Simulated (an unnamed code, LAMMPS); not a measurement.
# Glassy 60SiO2-40Na2O (mol %) (195 atoms): where an added charge goes

Aim: add and remove one electron in glassy 60SiO2-40Na2O (mol %) (195 atoms), with atoms held and relaxed, and read trapping energy and localisation.

Method: Kohn-Sham DFT, PBE, PAW (set soft_2), plane waves, in the unnamed code.

## Step 1: The starting structure

The cell holds 195 atoms: 39 Si, 52 Na and 104 O. Its edges and angles: a = 12.996 Å, b = 12.996 Å, c = 12.996 Å, α = 90.0°, β = 90.0°, γ = 90.0°. 195 atoms (39 Si, 52 Na, 104 O) placed at random at 2.99 g/cm³, melted at 4000 K for 10 ps at fixed volume with the Morse and Coulomb pair potential with partial charges (Pedone, Malavasi, Menziani, Cormack and Segre, J. Phys. Chem. B 110, 11780 (2006)). Quenched from 4000 K to 300 K at 20 K/ps and fixed volume, held 5 ps.

What the set-up can't give: The quench rate of 20 K/ps is many orders above laboratory rates, so the cell is likely richer in defects and strain than a real sample. The network of bonds at the start is that of the classical potential that made the cell, and needn't be the one that DFT or experiment would give. Sampling is at Γ alone, for a cell whose shortest periodic width is 13 Å.

## Step 2: Single point at the start

A single point comes first, to see the forces before anything moves.

input.yaml reads:

```yaml
crystal:
  lattice:
    - [12.9957, 0.0, 0.0]
    - [0.0, 12.9957, 0.0]
    - [0.0, 0.0, 12.9957]
  atoms:
    - { symbol: Si, position: [0.14418, 0.37978, 0.9046] }
    - { symbol: Si, position: [0.78476, 0.71923, 0.14877] }
    - { symbol: Si, position: [0.35088, 0.37155, 0.45669] }
    - { symbol: Si, position: [0.42891, 0.89268, 0.16011] }
    - { symbol: Si, position: [0.57061, 0.25297, 0.02204] }
    - { symbol: Si, position: [0.37962, 0.9491, 0.76526] }
    - { symbol: Si, position: [0.83802, 0.12189, 0.42161] }
    - { symbol: Si, position: [0.4921, 0.6289, 0.04592] }
    - { symbol: Si, position: [0.89706, 0.78661, 0.79136] }
    - { symbol: Si, position: [0.60013, 0.7865, 0.28966] }
    - { symbol: Si, position: [0.62781, 0.70312, 0.69148] }
    - { symbol: Si, position: [0.00632, 0.78464, 0.19063] }
    - { symbol: Si, position: [0.79709, 0.29946, 0.0556] }
    - { symbol: Si, position: [0.88052, 0.99089, 0.22709] }
    - { symbol: Si, position: [0.56034, 0.37909, 0.2344] }
    - { symbol: Si, position: [0.63411, 0.98914, 0.42701] }
    - { symbol: Si, position: [0.08691, 0.80701, 0.95067] }
    - { symbol: Si, position: [0.13905, 0.75348, 0.55561] }
    - { symbol: Si, position: [0.36745, 0.51612, 0.21604] }
    - { symbol: Si, position: [0.01668, 0.52175, 0.06296] }
    - { symbol: Si, position: [0.91874, 0.69189, 0.55794] }
    - { symbol: Si, position: [0.92339, 0.47116, 0.66225] }
    - { symbol: Si, position: [0.91619, 0.38342, 0.2364] }
    - { symbol: Si, position: [0.68356, 0.93952, 0.65143] }
    - { symbol: Si, position: [0.51472, 0.02939, 0.96169] }
    - { symbol: Si, position: [0.2783, 0.45, 0.73199] }
    - { symbol: Si, position: [0.70018, 0.50335, 0.61576] }
    - { symbol: Si, position: [0.1108, 0.31359, 0.61697] }
    - { symbol: Si, position: [0.94713, 0.24393, 0.87134] }
    - { symbol: Si, position: [0.48687, 0.07935, 0.27603] }
    - { symbol: Si, position: [0.16137, 0.05004, 0.30895] }
    - { symbol: Si, position: [0.1833, 0.54002, 0.51659] }
    [... 157 atom lines left out ...]
    - { symbol: O, position: [0.65108, 0.18704, 0.61239] }
    - { symbol: O, position: [0.22711, 0.93753, 0.32205] }
    - { symbol: O, position: [0.96173, 0.44632, 0.13869] }
    - { symbol: O, position: [0.46456, 0.44994, 0.2532] }
    - { symbol: O, position: [0.35623, 0.27119, 0.51884] }
    - { symbol: O, position: [0.27615, 0.4657, 0.49519] }
kpoints:
  mp_grid: { grid: [1, 1, 1] }
hamiltonian:
  xc: pbe
scf:
  occupations: { method: fermi_dirac, width: 0.025 }
output:
  forces: true
```

Launch:

```console
> dft run input.yaml --threads 8 --pin off --max-ram 15872MiB --backend cpu --events-out ev --progress --plain --runs-dir out
```

Numbers of over 12 decimals in the logs are rounded to 6 here.

What it wrote:

```text
[...]
Pseudopotentials: kind: paw
Pseudopotential: Si, paw, valence charge 4, recommended cutoff 420 eV (normal), Si.paw
Pseudopotential: Na, paw, valence charge 9, recommended cutoff 420 eV (normal), Na.paw
Pseudopotential: O, paw, valence charge 6, recommended cutoff 420 eV (normal), O.paw
[... 5 lines on functional and potentials left out ...]
Crystal: 195 atoms, lattice volume = 2194.821 Å³
Basis set: ecut = 420 eV, 42931 PW (Γ), exchange–correlation on 180×180×180 points (8 copies of the dense FFT grid, shifted against one another)
Bands: 819, of which v1, the nominal top of the filled ones, is band 624 counted from 1 (623 counted from 0)
Symmetry: 1 space group operations
Space group: P1 (ITA 1), of the structure as read, at distance tolerance 1.3e-4 Å
k-points: 1
[... 7 lines on functional and potentials left out ...]
Initial density: superposition of atomic densities (neutral atoms: chi_scale 0, normalization atom), corrected by the library's trained network
Initial wavefunctions: pseudopotential atomic-orbital guess
[...]
SCF iter   1: F=—  HF=-161267.008705 eV  |F-HF|=—  |Δ(HF+E_count)|=         —  Δρ=2.64e-3  dr2=2.74e-1  ethr=1.77e-3  ⟨swp⟩=6.0  Hψ=3410  notcnv=0  defer=55
preconditioner: auto → Resta (q_TF=auto, 2.483 Å⁻¹)  ε∞=2.8  [insulator: Δε(μ)=3.115 eV  Ē_g=20.150 eV  σ=0.025 eV  W_gap=1.00  n_scr=586 (ndim 8)  ℏωp=26.8 eV  f_vac=0.055  D(μ)=0.00/eV (n_scr^D=0)  ε∞_Penn≈2.8]
SCF iter   2: F=—  HF=-161266.921747 eV  |F-HF|=—  |Δ(HF+E_count)|=   8.70e-2  Δρ=1.42e-3  dr2=6.64e-2  ethr=2.20e-5  ⟨swp⟩=2.0  Hψ=1503  notcnv=0  defer=190
SCF iter   3: F=—  HF=-161266.913018 eV  |F-HF|=—  |Δ(HF+E_count)|=   8.73e-3  Δρ=6.66e-4  dr2=1.66e-2  ethr=5.32e-6  ⟨swp⟩=2.0  Hψ=1188  notcnv=0  defer=94
automatic band count: iteration 3 solves 723 bands in place of 819: the levels show a gap, and the empty bands left out lie too high to hold charge; the band table lists the bands solved (type scf.n_extra_bands for more)
SCF iter   4: F=—  HF=-161266.910232 eV  |F-HF|=—  |Δ(HF+E_count)|=   2.79e-3  Δρ=2.31e-4  dr2=1.28e-3  ethr=1.33e-6  ⟨swp⟩=2.0  Hψ=1191  notcnv=0  defer=94
SCF iter   5: F=—  HF=-161266.910361 eV  |F-HF|=—  |Δ(HF+E_count)|=   1.29e-4  Δρ=1.61e-4  dr2=4.47e-4  ethr=1.03e-7  ⟨swp⟩=2.0  Hψ=1201  notcnv=0  defer=94
[...]
SCF iter   9: F=—  HF=-161266.911289 eV  |F-HF|=—  |Δ(HF+E_count)|=   3.17e-7  Δρ=2.47e-6  dr2=1.09e-7  ethr=5.85e-11  ⟨swp⟩=2.0  Hψ=1036  notcnv=0  defer=94
SCF iter  10: F=-161266.911290 eV  HF=-161266.911290 eV  |F-HF|=5.56e-9  |Δ(HF+E_count)|=   3.76e-8  Δρ=6.96e-7  dr2=9.82e-9  ethr=8.01e-12  ⟨swp⟩=4.0  Hψ=1933  notcnv=0
SCF 1 converged in 10 iterations: F = -161266.911290 eV  dr2 = 9.82e-9
[...]
SCF converged after 10 iterations
Free energy (F): -161266.911290 eV
Harris-Foulkes:  -161266.911290 eV  (|F-HF|=5.56e-9)
Internal energy: -161266.911290 eV  (E = F + TS)
E sigma→0 (E₀):  -161266.911290 eV
Fermi energy:    7.476871 eV
--- Per-component energies (eV) ---
[...]
Σ components = -161266.911290   (vs F -161266.911290, Δ=0.00e0)
--- Forces (eV/Å), atoms counted from 1 ---
  atom   1  Si    -1.93416157     0.57430434     1.13857202
  atom   2  Si     1.81270143     1.00771800    -1.33810872
  atom   3  Si    -2.32902405     0.70118459    -1.26057224
  atom   4  Si    -2.12063860     2.51926222     0.07282618
[...]
atom 195  O      2.01333930    -1.02399357    -0.31935096
  max |Σ_I F_I| component: 9.73e-5 eV/Å
```

Elapsed: 30 s, on 8 threads of Arm Neoverse V2, shared host; peak memory 4 GiB.

The r.m.s. force at the start is 1.4 eV/Å.

## Step 3: Relaxation

With the cell held, the atoms are moved downhill towards a nearby minimum.

input.yaml reads:

```yaml
crystal:
  lattice:
    - [12.9957, 0.0, 0.0]
    - [0.0, 12.9957, 0.0]
    - [0.0, 0.0, 12.9957]
  atoms:
    [... the 195 atom lines of step 2 ...]
kpoints:
  mp_grid: { grid: [1, 1, 1] }
hamiltonian:
  xc: pbe
scf:
  occupations: { method: fermi_dirac, width: 0.025 }
output:
  forces: true
relax:
  f_tol: 0.05
  max_steps: 120
```

What it wrote:

```text
[...]
Crystal: 195 atoms, lattice volume = 2194.821 Å³
Basis set: ecut = 420 eV, 42931 PW (Γ), exchange–correlation on 180×180×180 points (8 copies of the dense FFT grid, shifted against one another)
Bands: 819, of which v1, the nominal top of the filled ones, is band 624 counted from 1 (623 counted from 0)
Symmetry: 1 space group operations
[...]
k-points: 1
[...]
SCF iter   1: F=—  HF=-161267.008704 eV  |F-HF|=—  |Δ(HF+E_count)|=         —  Δρ=2.64e-3  dr2=2.74e-1  ethr=1.77e-3  ⟨swp⟩=6.0  Hψ=3410  notcnv=0  defer=55
[...]
SCF iter   5: F=—  HF=-161266.911346 eV  |F-HF|=—  |Δ(HF+E_count)|=   9.77e-5  Δρ=1.63e-4  dr2=4.56e-4  ethr=1.03e-7  ⟨swp⟩=2.0  Hψ=1201  notcnv=0  defer=190
SCF iter   6: F=-161266.911281 eV  HF=-161266.911279 eV  |F-HF|=2.37e-6  |Δ(HF+E_count)|=   6.76e-5  Δρ=3.53e-5  dr2=2.30e-5  ethr=5.01e-9  ⟨swp⟩=2.0  Hψ=2472  notcnv=0
SCF 1 converged in 6 iterations: F = -161266.911281 eV  dr2 = 2.30e-5
[...]
relax step   1: F+E_penalty+E_count = -161266.91128110 eV  Δ(F+E_penalty+E_count) = +0.000e0 eV  max|allowed force component| = 7.418e0 eV/Å  Δτ_max = 0.0000 Å  (6 SCF iters, dr2 threshold 6.25e-5 eV, accepted)
[...]
relax step   2: F+E_penalty+E_count = -161277.22010679 eV  Δ(F+E_penalty+E_count) = -1.031e1 eV  max|allowed force component| = 3.589e0 eV/Å  Δτ_max = 0.1903 Å  (6 SCF iters, dr2 threshold 1.00e-4 eV, accepted)
[...]
relax step   3: F+E_penalty+E_count = -161283.44127744 eV  Δ(F+E_penalty+E_count) = -6.221e0 eV  max|allowed force component| = 8.283e-1 eV/Å  Δτ_max = 0.1968 Å  (7 SCF iters, dr2 threshold 1.00e-4 eV, accepted)
relax step   4: F+E_penalty+E_count = -161284.89970631 eV  Δ(F+E_penalty+E_count) = -1.458e0 eV  max|allowed force component| = 4.944e-1 eV/Å  Δτ_max = 0.2000 Å  (7 SCF iters, dr2 threshold 4.29e-5 eV, accepted)
relax step   5: F+E_penalty+E_count = -161285.48643382 eV  Δ(F+E_penalty+E_count) = -5.867e-1 eV  max|allowed force component| = 3.466e-1 eV/Å  Δτ_max = 0.1955 Å  (7 SCF iters, dr2 threshold 1.53e-5 eV, accepted)
relax step   6: F+E_penalty+E_count = -161285.67973492 eV  Δ(F+E_penalty+E_count) = -1.933e-1 eV  max|allowed force component| = 2.918e-1 eV/Å  Δτ_max = 0.2000 Å  (6 SCF iters, dr2 threshold 4.28e-5 eV, accepted)
relax step   7: F+E_penalty+E_count = -161285.86029927 eV  Δ(F+E_penalty+E_count) = -1.806e-1 eV  max|allowed force component| = 2.339e-1 eV/Å  Δτ_max = 0.2000 Å  (6 SCF iters, dr2 threshold 4.19e-5 eV, accepted)
relax step   8: F+E_penalty+E_count = -161286.00876644 eV  Δ(F+E_penalty+E_count) = -1.485e-1 eV  max|allowed force component| = 1.614e-1 eV/Å  Δτ_max = 0.2000 Å  (6 SCF iters, dr2 threshold 3.51e-5 eV, accepted)
relax step   9: F+E_penalty+E_count = -161286.04376660 eV  Δ(F+E_penalty+E_count) = -3.500e-2 eV  max|allowed force component| = 2.283e-1 eV/Å  Δτ_max = 0.1983 Å  (7 SCF iters, dr2 threshold 1.24e-5 eV, accepted)
relax step  10: F+E_penalty+E_count = -161286.14198917 eV  Δ(F+E_penalty+E_count) = -9.822e-2 eV  max|allowed force component| = 1.238e-1 eV/Å  Δτ_max = 0.2000 Å  (6 SCF iters, dr2 threshold 2.48e-5 eV, accepted)
relax step  11: F+E_penalty+E_count = -161286.15900789 eV  Δ(F+E_penalty+E_count) = -1.702e-2 eV  max|allowed force component| = 1.946e-1 eV/Å  Δτ_max = 0.2000 Å  (7 SCF iters, dr2 threshold 4.51e-6 eV, accepted)
relax step  12: F+E_penalty+E_count = -161286.16268348 eV  Δ(F+E_penalty+E_count) = -3.676e-3 eV  max|allowed force component| = 2.297e-1 eV/Å  Δτ_max = 0.0526 Å  (6 SCF iters, dr2 threshold 1.11e-5 eV, accepted)
relax step  13: F+E_penalty+E_count = -161286.17951026 eV  Δ(F+E_penalty+E_count) = -1.683e-2 eV  max|allowed force component| = 4.070e-1 eV/Å  Δτ_max = 0.1508 Å  (6 SCF iters, dr2 threshold 5.27e-5 eV, accepted)
relax step  14: F+E_penalty+E_count = -161286.19870471 eV  Δ(F+E_penalty+E_count) = -1.919e-2 eV  max|allowed force component| = 1.128e-1 eV/Å  Δτ_max = 0.0711 Å  (5 SCF iters, dr2 threshold 1.00e-4 eV, accepted)
[...]
relax step  15: F+E_penalty+E_count = -161286.20190930 eV  Δ(F+E_penalty+E_count) = -3.205e-3 eV  max|allowed force component| = 2.117e-2 eV/Å  Δτ_max = 0.0293 Å  (8 SCF iters, accepted)
SCF converged after 8 iterations
Free energy (F): -161286.201909 eV
[...]
Internal energy: -161286.201909 eV  (E = F + TS)
E sigma→0 (E₀):  -161286.201909 eV
Fermi energy:    7.410828 eV
[...]
Σ components = -161286.201909   (vs F -161286.201909, Δ=0.00e0)
--- Forces (eV/Å), atoms counted from 1 ---
  atom   1  Si     0.00176130    -0.00465562     0.00157238
  atom   2  Si    -0.00605440    -0.00070472    -0.00326223
  atom   3  Si     0.00039944     0.00940905    -0.00543691
  atom   4  Si    -0.00350982    -0.00182381    -0.00588324
[...]
atom 195  O      0.00540147    -0.00339919    -0.00386418
  max |Σ_I F_I| component: 1.06e-4 eV/Å
--- Relaxed structure (15 steps of the walk, 15 accepted, 0 SCFs on fresh bases) ---
  F+E_penalty+E_count = -161286.20190930 eV   max|allowed force component| = 2.117e-2 eV/Å
  atoms:
    - { symbol: Si, position: [0.140786, 0.378312, 0.908126] }
    - { symbol: Si, position: [0.785478, 0.714075, 0.146661] }
    - { symbol: Si, position: [0.353643, 0.370209, 0.447502] }
    - { symbol: Si, position: [0.430229, 0.890734, 0.156300] }
[...]
- { symbol: O, position: [0.277589, 0.467801, 0.473138] }
```

Wall time 5.7 min (8 threads); peak memory 4 GiB.

The relaxation converged after 15 steps, 19.3 eV below its start, with a largest force component of 0.021 eV/Å.

(Continued in part 2 of 4.)

[Logs are printed without paths, hosts, clocks, repeated set-up lines and the standing remarks that a program may print on its own settings, such as how far it seeks lower states.]

[Hosts, paths, dates, database ids (printed as entryN), source tags and the programs' standing remarks are cut or masked in the printed files.]
